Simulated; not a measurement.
# Cs2HgSe2 (Pbam): the gap under strain at three levels, part 2 of 2

Wanted: gap changes of Cs2HgSe2 (Pbam) under several strains (per length; ions relaxed at each).

A semilocal functional, HSE06 and G0W0, plane waves, PAW. Known limits of the many-body steps: not at the basis limit; no spin-orbit coupling; coarse k mesh.

So far. Step 12 (Hydrostatic +2.0 %: G0W0): Against the run with 2×2×4 mesh, 1043 empty bands, screening to 110 eV, PAW set soft_1 files, the gap moves by +0.000 eV. Step 13 (Hydrostatic +2.0 %: HSE06): The gap stands +0.87 eV against PBE.

## 14. Uniaxial along z +0.5 %: relaxing the ions

This step: DFT, PBE, plane waves, PAW; PAW set soft_1.

The cell differs from the one that the last finished run ended in (a 8.349 → 8.185 Å, b 10.537 → 10.330 Å, c 4.805 → 4.735 Å).

File input.yaml:

```yaml
crystal:
  lattice:
    - [8.1849, 0.0, 0.0]
    - [0.0, 10.3302, 0.0]
    - [0.0, 0.0, 4.734756]
  atoms:
    - { symbol: Cs, position: [0.3901365405, 0.8329788417, 0.5] }
    - { symbol: Cs, position: [0.6098634595, 0.1670211583, 0.5] }
    - { symbol: Cs, position: [0.8901365405, 0.6670211583, 0.5] }
    - { symbol: Cs, position: [0.1098634595, 0.3329788417, 0.5] }
    - { symbol: Hg, position: [0.5, 0.5, 0.0] }
    - { symbol: Hg, position: [0.0, 0.0, 0.0] }
    - { symbol: Se, position: [0.2263757857, 0.5956459031, 0.0] }
    - { symbol: Se, position: [0.7736242143, 0.4043540969, 0.0] }
    - { symbol: Se, position: [0.7263757857, 0.9043540969, 0.0] }
    - { symbol: Se, position: [0.2736242143, 0.0956459031, 0.0] }
kpoints:
  mp_grid: { grid: [4, 2, 4] }
hamiltonian:
  xc: pbe
  pseudopotentials: { kind: paw, paw: { folder: soft_1 } }
scf:
  occupations: { method: fermi_dirac, width: 0.02 }
relax:
  f_tol: 0.01
output:
  write_density: true
  write_potential: true
  elf: true
  volumetric_format: npy
```

Launch:

```console
> dft run input.yaml --threads 2 --pin off --max-ram 92160MiB --backend cuda --events-out ev --progress --plain --runs-dir out --devices 1 --max-vram 13GiB
```

Wall time 17 s (1 × NVIDIA H100 80GB HBM3 (shared by 6 runs) with 2 threads of AMD EPYC 7R13 (Zen 3), shared host); peak memory 1.3 GiB; 19 s of CPU time.

Hardly anything moved in the relaxation; the energy changed by under 0.2 meV an atom.

## 15. Uniaxial along z +0.5 %: PBE

input.yaml, the sections that differ from step 14:

```yaml
kpoints:
  mp_grid: { grid: [4, 2, 6] }
  band_path:
    path:
      - [0.0, 0.0, 0.0]
      - [0.5, 0.0, 0.0]
      - [0.5, 0.5, 0.0]
      - [0.0, 0.5, 0.0]
      - [0.0, 0.0, 0.5]
      - [0.5, 0.0, 0.5]
      - [0.5, 0.5, 0.5]
      - [0.0, 0.5, 0.5]
      - [0.4, 0.0, 0.0]
    npoints: 1
scf:
  occupations: { method: fermi_dirac, width: 0.02 }
  n_extra_bands: 7
output:
  eigenvalues: true
  forces: true
  stress: true
# crystal, hamiltonian: as in step 14
# relax: removed
```

The job ended after 16 s (1 × NVIDIA H100 80GB HBM3 (shared by 6 runs) with 2 threads; peak memory 1.1 GiB).

Numbers from this step:

```yaml
pressure: 1.186 GPa
gap: 1.913 eV
valence_top_at: k = (0.400, 0.000, 0.000)
conduction_bottom_at: Γ
least_direct_gap: 1.941 eV
```

The gap is indirect, with the least direct gap 0.03 eV higher.

## 16. Uniaxial along z +0.5 %: G0W0

This step: G0W0 on PBE, plane waves, PAW; PAW set soft_1.

input.yaml, the sections that differ from step 15:

```yaml
kpoints:
  mp_grid: { grid: [2, 2, 4] }
scf:
  occupations: { method: fixed }
gw:
  n_empty_bands: 1043
  ecut_chi: 110.0
  qp_bands: [v3, c3]
  qp_kpoints: band_edges
  screening: { model: contour_deformation }
# crystal, hamiltonian: as in step 15
# output: removed
```

Wall time 2.1 min (1 × NVIDIA H100 80GB HBM3 (shared by 6 runs) with 2 threads); peak memory 5.4 GiB; 3.7 min of CPU time.

Numbers from this step:

| Quantity | Value |
| --- | --- |
| bands summed | 1113 |
| RPA ε∞ on this mesh (eigenvalues) | 3.327, 3.645, 4.674 |
| plane waves in the screening matrix | 1021 |
| G0W0 gap on the mesh | 3.353 eV |
| k of the valence top | -0.5, 0, 0 |
| k of the conduction bottom | 0, 0, 0 |
| starting gap on the mesh | 1.920 eV |
| least direct G0W0 gap on the computed points | 3.382 eV |

The gap on the mesh goes from 1.92 eV to 3.35 eV, a correction of +1.43 eV. Between the two edge states, bare exchange in place of the xc potential would open the gap by 6.39 eV, and correlation takes back 4.95 eV.

## 17. Uniaxial along z +0.5 %: HSE06

This step: DFT, HSE06, plane waves, PAW; PAW set soft_1.

Edit input.yaml of step 16 so:

```diff
@@ -18,4 +18,16 @@
   mp_grid: { grid: [2, 2, 4] }
+  band_path:
+    path:
+      - [0.0, 0.0, 0.0]
+      - [0.5, 0.0, 0.0]
+      - [0.5, 0.5, 0.0]
+      - [0.0, 0.5, 0.0]
+      - [0.0, 0.0, 0.5]
+      - [0.5, 0.0, 0.5]
+      - [0.5, 0.5, 0.5]
+      - [0.0, 0.5, 0.5]
+      - [0.4, 0.0, 0.0]
+    npoints: 1
 hamiltonian:
-  xc: pbe
+  xc: hse06
   pseudopotentials: { kind: paw, paw: { folder: soft_1 } }
@@ -23,7 +35,4 @@
   occupations: { method: fixed }
-gw:
-  n_empty_bands: 1043
-  ecut_chi: 110.0
-  qp_bands: [v3, c3]
-  qp_kpoints: band_edges
-  screening: { model: contour_deformation }
+  n_extra_bands: 7
+output:
+  eigenvalues: true
```

It took 70 s on 1 × NVIDIA H100 80GB HBM3 (shared by 6 runs) with 2 threads; peak memory 1.9 GiB; 1.9 min of CPU time.

Numbers from this step:

| Item | Value |
| --- | --- |
| gap | 2.796 eV |
| valence top at | k = (0.400, 0.000, 0.000) |
| conduction bottom at | Γ |
| least direct gap | 2.829 eV |

The gap stands +0.88 eV against PBE.

## 18. Biaxial in xy +1.0 %: relaxing the ions

This step: DFT, PBE, plane waves, PAW; PAW set soft_1.

The cell differs from the one that the last finished run ended in (a 8.185 → 8.267 Å, b 10.330 → 10.434 Å, c 4.735 → 4.711 Å).

File input.yaml:

```yaml
crystal:
  lattice:
    - [8.266749, 0.0, 0.0]
    - [0.0, 10.433502, 0.0]
    - [0.0, 0.0, 4.7112]
  atoms:
    - { symbol: Cs, position: [0.3901365405, 0.8329788417, 0.5] }
    - { symbol: Cs, position: [0.6098634595, 0.1670211583, 0.5] }
    - { symbol: Cs, position: [0.8901365405, 0.6670211583, 0.5] }
    - { symbol: Cs, position: [0.1098634595, 0.3329788417, 0.5] }
    - { symbol: Hg, position: [0.5, 0.5, 0.0] }
    - { symbol: Hg, position: [0.0, 0.0, 0.0] }
    - { symbol: Se, position: [0.2263757857, 0.5956459031, 0.0] }
    - { symbol: Se, position: [0.7736242143, 0.4043540969, 0.0] }
    - { symbol: Se, position: [0.7263757857, 0.9043540969, 0.0] }
    - { symbol: Se, position: [0.2736242143, 0.0956459031, 0.0] }
kpoints:
  mp_grid: { grid: [4, 2, 4] }
hamiltonian:
  xc: pbe
  pseudopotentials: { kind: paw, paw: { folder: soft_1 } }
scf:
  occupations: { method: fermi_dirac, width: 0.02 }
relax:
  f_tol: 0.01
```

The job ended after 13 s (1 × NVIDIA H100 80GB HBM3 (shared by 6 runs) with 2 threads; peak memory 1.1 GiB).

Step by step:

```csv
step,energy less that of the first step (eV),largest force component (eV/Å)
1,0.0000,0.2100
2,-0.0090,0.0750
3,-0.0102,0.0022
4,-0.0102,0.0022
5,-0.0102,0.0015
```

The run keeps the 8 symmetry operations that it works with, so distortions that break them were not tested.

The atoms that moved most (Å):

```csv
atom,dx,dy,dz,length
Se9,0.020,0.008,0.000,0.022
Se8,-0.020,0.008,0.000,0.022
Se10,-0.020,-0.008,0.000,0.022
Se7,0.020,-0.008,0.000,0.022
Cs3,0.005,-0.003,0.000,0.006
Cs2,-0.005,-0.003,0.000,0.006
Cs4,-0.005,0.003,0.000,0.006
Cs1,0.005,0.003,0.000,0.006
```

## 19. Biaxial in xy +1.0 %: PBE

File input.yaml:

```yaml
crystal:
  lattice:
    - [8.266749, 0.0, 0.0]
    - [0.0, 10.433502, 0.0]
    - [0.0, 0.0, 4.7112]
  atoms:
    - { symbol: Cs, position: [0.390785454, 0.8332605013, 0.5] }
    - { symbol: Cs, position: [0.609214546, 0.1667394987, 0.5] }
    - { symbol: Cs, position: [0.890785454, 0.6667394987, 0.5] }
    - { symbol: Cs, position: [0.109214546, 0.3332605013, 0.5] }
    - { symbol: Hg, position: [0.5, 0.5, 0.0] }
    - { symbol: Hg, position: [0.0, 0.0, 0.0] }
    - { symbol: Se, position: [0.2288314309, 0.5948843657, 0.0] }
    - { symbol: Se, position: [0.7711685691, 0.4051156343, 0.0] }
    - { symbol: Se, position: [0.7288314309, 0.9051156343, 0.0] }
    - { symbol: Se, position: [0.2711685691, 0.0948843657, 0.0] }
kpoints:
  mp_grid: { grid: [4, 2, 6] }
  band_path:
    path:
      - [0.0, 0.0, 0.0]
      - [0.5, 0.0, 0.0]
      - [0.5, 0.5, 0.0]
      - [0.0, 0.5, 0.0]
      - [0.0, 0.0, 0.5]
      - [0.5, 0.0, 0.5]
      - [0.5, 0.5, 0.5]
      - [0.0, 0.5, 0.5]
      - [0.4, 0.0, 0.0]
    npoints: 1
hamiltonian:
  xc: pbe
  pseudopotentials: { kind: paw, paw: { folder: soft_1 } }
scf:
  occupations: { method: fermi_dirac, width: 0.02 }
  n_extra_bands: 7
output:
  eigenvalues: true
  forces: true
  stress: true
```

Run time: 10 s. Hardware: 1 × NVIDIA H100 80GB HBM3 (shared by 6 runs) with 2 threads; peak memory 1.1 GiB; 14 s of CPU time.

Numbers from this step:

| Quantity | Value |
| --- | --- |
| pressure | 0.9397 GPa |
| gap | 1.852 eV |
| valence top at | k = (0.400, 0.000, 0.000) |
| conduction bottom at | Γ |
| least direct gap | 1.880 eV |

The gap is indirect, with the least direct gap 0.03 eV higher.

## 20. Biaxial in xy +1.0 %: G0W0

This step: G0W0 on PBE, plane waves, PAW; PAW set soft_1.

input.yaml, the sections that differ from step 19:

```yaml
kpoints:
  mp_grid: { grid: [2, 2, 4] }
scf:
  occupations: { method: fixed }
gw:
  n_empty_bands: 1043
  ecut_chi: 110.0
  qp_bands: [v3, c3]
  qp_kpoints: band_edges
  screening: { model: contour_deformation }
# crystal, hamiltonian: as in step 19
# output: removed
```

The job ended after 2.1 min (1 × NVIDIA H100 80GB HBM3 (shared by 6 runs) with 2 threads; peak memory 5.3 GiB).

Numbers from this step:

```
bands summed                                 : 1113
RPA ε∞ on this mesh (eigenvalues)            : 3.290, 3.591, 4.592
plane waves in the screening matrix          : 1043
G0W0 gap on the mesh                         : 3.298 eV
k of the valence top                         : -0.5, 0, 0
k of the conduction bottom                   : 0, 0, 0
starting gap on the mesh                     : 1.858 eV
least direct G0W0 gap on the computed points : 3.327 eV
```

The gap on the mesh goes from 1.86 eV to 3.30 eV, a correction of +1.44 eV. Between the two edge states, bare exchange in place of the xc potential would open the gap by 6.37 eV, and correlation takes back 4.93 eV.

## 21. Biaxial in xy +1.0 %: HSE06

This step: DFT, HSE06, plane waves, PAW; PAW set soft_1.

Edit input.yaml of step 20 so:

```diff
@@ -18,4 +18,16 @@
   mp_grid: { grid: [2, 2, 4] }
+  band_path:
+    path:
+      - [0.0, 0.0, 0.0]
+      - [0.5, 0.0, 0.0]
+      - [0.5, 0.5, 0.0]
+      - [0.0, 0.5, 0.0]
+      - [0.0, 0.0, 0.5]
+      - [0.5, 0.0, 0.5]
+      - [0.5, 0.5, 0.5]
+      - [0.0, 0.5, 0.5]
+      - [0.4, 0.0, 0.0]
+    npoints: 1
 hamiltonian:
-  xc: pbe
+  xc: hse06
   pseudopotentials: { kind: paw, paw: { folder: soft_1 } }
@@ -23,7 +35,8 @@
   occupations: { method: fixed }
-gw:
-  n_empty_bands: 1043
-  ecut_chi: 110.0
-  qp_bands: [v3, c3]
-  qp_kpoints: band_edges
-  screening: { model: contour_deformation }
+  n_extra_bands: 7
+output:
+  eigenvalues: true
+  write_density: true
+  write_potential: true
+  elf: true
+  volumetric_format: npy
```

Wall time 82 s (1 × NVIDIA H100 80GB HBM3 (shared by 6 runs) with 2 threads); peak memory 1.9 GiB; 2 min of CPU time.

Numbers from this step:

| Property | Result |
| --- | --- |
| gap | 2.732 eV |
| valence top at | k = (0.400, 0.000, 0.000) |
| conduction bottom at | Γ |
| least direct gap | 2.764 eV |

The gap stands +0.88 eV against PBE.

## 22. Uniaxial along x -2.0 %: relaxing the ions

This step: DFT, PBE, plane waves, PAW; PAW set soft_1.

The cell differs from the one that the last finished run ended in (a 8.267 → 8.021 Å, b 10.434 → 10.330 Å).

File input.yaml:

```yaml
crystal:
  lattice:
    - [8.021202, 0.0, 0.0]
    - [0.0, 10.3302, 0.0]
    - [0.0, 0.0, 4.7112]
  atoms:
    - { symbol: Cs, position: [0.3901365405, 0.8329788417, 0.5] }
    - { symbol: Cs, position: [0.6098634595, 0.1670211583, 0.5] }
    - { symbol: Cs, position: [0.8901365405, 0.6670211583, 0.5] }
    - { symbol: Cs, position: [0.1098634595, 0.3329788417, 0.5] }
    - { symbol: Hg, position: [0.5, 0.5, 0.0] }
    - { symbol: Hg, position: [0.0, 0.0, 0.0] }
    - { symbol: Se, position: [0.2263757857, 0.5956459031, 0.0] }
    - { symbol: Se, position: [0.7736242143, 0.4043540969, 0.0] }
    - { symbol: Se, position: [0.7263757857, 0.9043540969, 0.0] }
    - { symbol: Se, position: [0.2736242143, 0.0956459031, 0.0] }
kpoints:
  mp_grid: { grid: [4, 2, 4] }
hamiltonian:
  xc: pbe
  pseudopotentials: { kind: paw, paw: { folder: soft_1 } }
scf:
  occupations: { method: fermi_dirac, width: 0.02 }
relax:
  f_tol: 0.01
```

Elapsed: 32 s, on 1 × NVIDIA H100 80GB HBM3 (shared by 6 runs) with 2 threads; peak memory 1.1 GiB; 52 s of CPU time.

Step by step:

```csv
step,energy less that of the first step (eV),largest force component (eV/Å)
1,0.0000,0.3959
2,-0.0297,0.1004
3,-0.0323,0.0098
4,-0.0323,0.0097
5,-0.0330,0.0095
6,-0.0334,0.0025
```

The run keeps the 8 symmetry operations that it works with, so distortions that break them were not tested.

The atoms that moved most (Å):

```csv
atom,dx,dy,dz,length
Cs3,-0.041,-0.032,0.000,0.052
Cs1,-0.041,0.032,0.000,0.052
Cs2,0.041,-0.032,0.000,0.052
Cs4,0.041,0.032,0.000,0.052
Se7,-0.019,0.047,0.000,0.051
Se10,0.019,0.047,0.000,0.051
Se8,0.019,-0.047,0.000,0.051
Se9,-0.019,-0.047,0.000,0.051
```

## 23. Uniaxial along x -2.0 %: PBE

File input.yaml:

```yaml
crystal:
  lattice:
    - [8.021202, 0.0, 0.0]
    - [0.0, 10.3302, 0.0]
    - [0.0, 0.0, 4.7112]
  atoms:
    - { symbol: Cs, position: [0.3850384899, 0.8361057095, 0.5] }
    - { symbol: Cs, position: [0.6149615101, 0.1638942905, 0.5] }
    - { symbol: Cs, position: [0.8850384899, 0.6638942905, 0.5] }
    - { symbol: Cs, position: [0.1149615101, 0.3361057095, 0.5] }
    - { symbol: Hg, position: [0.5, 0.5, 0.0] }
    - { symbol: Hg, position: [0.0, 0.0, 0.0] }
    - { symbol: Se, position: [0.2240277512, 0.6002305069, 0.0] }
    - { symbol: Se, position: [0.7759722488, 0.3997694931, 0.0] }
    - { symbol: Se, position: [0.7240277512, 0.8997694931, 0.0] }
    - { symbol: Se, position: [0.2759722488, 0.1002305069, 0.0] }
kpoints:
  mp_grid: { grid: [4, 2, 6] }
  band_path:
    path:
      - [0.0, 0.0, 0.0]
      - [0.5, 0.0, 0.0]
      - [0.5, 0.5, 0.0]
      - [0.0, 0.5, 0.0]
      - [0.0, 0.0, 0.5]
      - [0.5, 0.0, 0.5]
      - [0.5, 0.5, 0.5]
      - [0.0, 0.5, 0.5]
      - [0.4, 0.0, 0.0]
    npoints: 1
hamiltonian:
  xc: pbe
  pseudopotentials: { kind: paw, paw: { folder: soft_1 } }
scf:
  occupations: { method: fermi_dirac, width: 0.02 }
  n_extra_bands: 7
output:
  eigenvalues: true
  forces: true
  stress: true
```

Wall time 11 s (1 × NVIDIA H100 80GB HBM3 (shared by 6 runs) with 2 threads); peak memory 1.1 GiB; 18 s of CPU time.

This step gave:

* pressure: 1.643 GPa
* gap: 1.947 eV
* valence top at: k = (0.400, 0.000, 0.000)
* conduction bottom at: Γ
* least direct gap: 1.983 eV

The gap is indirect, with the least direct gap 0.04 eV higher.

## 24. Uniaxial along x -2.0 %: G0W0

This step: G0W0 on PBE, plane waves, PAW; PAW set soft_1.

input.yaml, the sections that differ from step 23:

```yaml
kpoints:
  mp_grid: { grid: [2, 2, 4] }
scf:
  occupations: { method: fixed }
gw:
  n_empty_bands: 1043
  ecut_chi: 110.0
  qp_bands: [v3, c3]
  qp_kpoints: band_edges
  screening: { model: contour_deformation }
# crystal, hamiltonian: as in step 23
# output: removed
```

Elapsed: 2.3 min, on 1 × NVIDIA H100 80GB HBM3 (shared by 6 runs) with 2 threads; peak memory 5.1 GiB.

This step gave:

```yaml
bands_summed: 1113
rpa_eps_infinity_on_this_mesh_eigenvalues: 3.392, 3.751, 4.774
plane_waves_in_the_screening_matrix: 997
g0w0_gap_on_the_mesh: 3.379 eV
k_of_the_valence_top: -0.5, 0, 0
k_of_the_conduction_bottom: 0, 0, 0
starting_gap_on_the_mesh: 1.956 eV
least_direct_g0w0_gap_on_the_computed_points: 3.415 eV
```

The gap on the mesh goes from 1.96 eV to 3.38 eV, a correction of +1.42 eV. Between the two edge states, bare exchange in place of the xc potential would open the gap by 6.41 eV, and correlation takes back 4.98 eV.

## 25. Uniaxial along x -2.0 %: HSE06

This step: DFT, HSE06, plane waves, PAW; PAW set soft_1.

Edit input.yaml of step 24 so:

```diff
@@ -18,4 +18,16 @@
   mp_grid: { grid: [2, 2, 4] }
+  band_path:
+    path:
+      - [0.0, 0.0, 0.0]
+      - [0.5, 0.0, 0.0]
+      - [0.5, 0.5, 0.0]
+      - [0.0, 0.5, 0.0]
+      - [0.0, 0.0, 0.5]
+      - [0.5, 0.0, 0.5]
+      - [0.5, 0.5, 0.5]
+      - [0.0, 0.5, 0.5]
+      - [0.4, 0.0, 0.0]
+    npoints: 1
 hamiltonian:
-  xc: pbe
+  xc: hse06
   pseudopotentials: { kind: paw, paw: { folder: soft_1 } }
@@ -23,7 +35,8 @@
   occupations: { method: fixed }
-gw:
-  n_empty_bands: 1043
-  ecut_chi: 110.0
-  qp_bands: [v3, c3]
-  qp_kpoints: band_edges
-  screening: { model: contour_deformation }
+  n_extra_bands: 7
+output:
+  eigenvalues: true
+  write_density: true
+  write_potential: true
+  elf: true
+  volumetric_format: npy
```

Wall time 85 s (1 × NVIDIA H100 80GB HBM3 (shared by 6 runs) with 2 threads); peak memory 1.8 GiB; 1.7 min of CPU time.

Numbers from this step:

```
gap                  : 2.834 eV
valence top at       : k = (0.400, 0.000, 0.000)
conduction bottom at : Γ
least direct gap     : 2.876 eV
```

The gap stands +0.89 eV against PBE.

## 26. Gaps under strain

Gaps in eV; G0W0 is the start's gap plus the shift on one mesh and one count of bands for all cells.

```csv
strain,PBE,G0W0@PBE,HSE06,"change, PBE","change, G0W0@PBE","change, HSE06"
unstrained,1.90,3.33,2.78,-,-,-
hydrostatic +2.0 %,1.85,3.31,2.73,−0.048,−0.024,−0.057
uniaxial along z +0.5 %,1.91,3.35,2.80,+0.014,+0.017,+0.014
biaxial in xy +1.0 %,1.85,3.29,2.73,−0.046,−0.037,−0.051
uniaxial along x -2.0 %,1.95,3.37,2.83,+0.048,+0.041,+0.052
```

## 27. What came out

* unstrained: PBE 1.90, G0W0@PBE 3.33, HSE06 2.78 eV
* hydrostatic +2.0 %: PBE 1.85, G0W0@PBE 3.31, HSE06 2.73 eV
* uniaxial along z +0.5 %: PBE 1.91, G0W0@PBE 3.35, HSE06 2.80 eV
* biaxial in xy +1.0 %: PBE 1.85, G0W0@PBE 3.29, HSE06 2.73 eV
* uniaxial along x -2.0 %: PBE 1.95, G0W0@PBE 3.37, HSE06 2.83 eV

**Reading.** Hydrostatic +2.0 %: the G0W0@PBE gap changes by under 0.03 eV, which these settings can't resolve. Uniaxial along z +0.5 %: the G0W0@PBE gap changes by under 0.03 eV, which these settings can't resolve. Biaxial in xy +1.0 %: the G0W0@PBE gap changes by −0.04 eV. Uniaxial along x -2.0 %: the G0W0@PBE gap changes by +0.04 eV. PBE misses the unstrained G0W0@PBE gap by −1.43 eV but its changes by 0.025 eV at most. HSE06 misses the unstrained G0W0@PBE gap by −0.55 eV but its changes by 0.033 eV at most. Levels are read on the mesh, at the zone's corners and at the band edges found on the unstrained path, so a valley that moves off them is missed. The count of screening plane waves jumps between cells, which leaves noise of a few hundredths of an eV in G0W0. The 2×2×4 mesh is coarse for this cell (its supercell is 16 Å along the shortest edge). The RPA ε∞ on it, from the PBE start, is 3.34, 3.66 and 4.69; such meshes misread the long-range screening, most where the gap is narrow. The many-body steps are scalar-relativistic: spin-orbit coupling is not in them.

[Paths, hosts, dates, memory and timing lines, banners, echoed tables and standing remarks are left out of the program output.]

[Logs are printed without paths, hosts, clocks, repeated set-up lines and the standing remarks that a program may print on its own settings, such as how far it seeks lower states.]

[Runs of the session that timed out or met a known fault of the program may be left out.]

[Cells called generated may have been cut or substituted from an entry of the Crystallography Open Database or the Materials Project.]

[Hosts, paths, dates, database ids (printed as entryN), source tags and the programs' standing remarks are cut or masked in the printed files.]
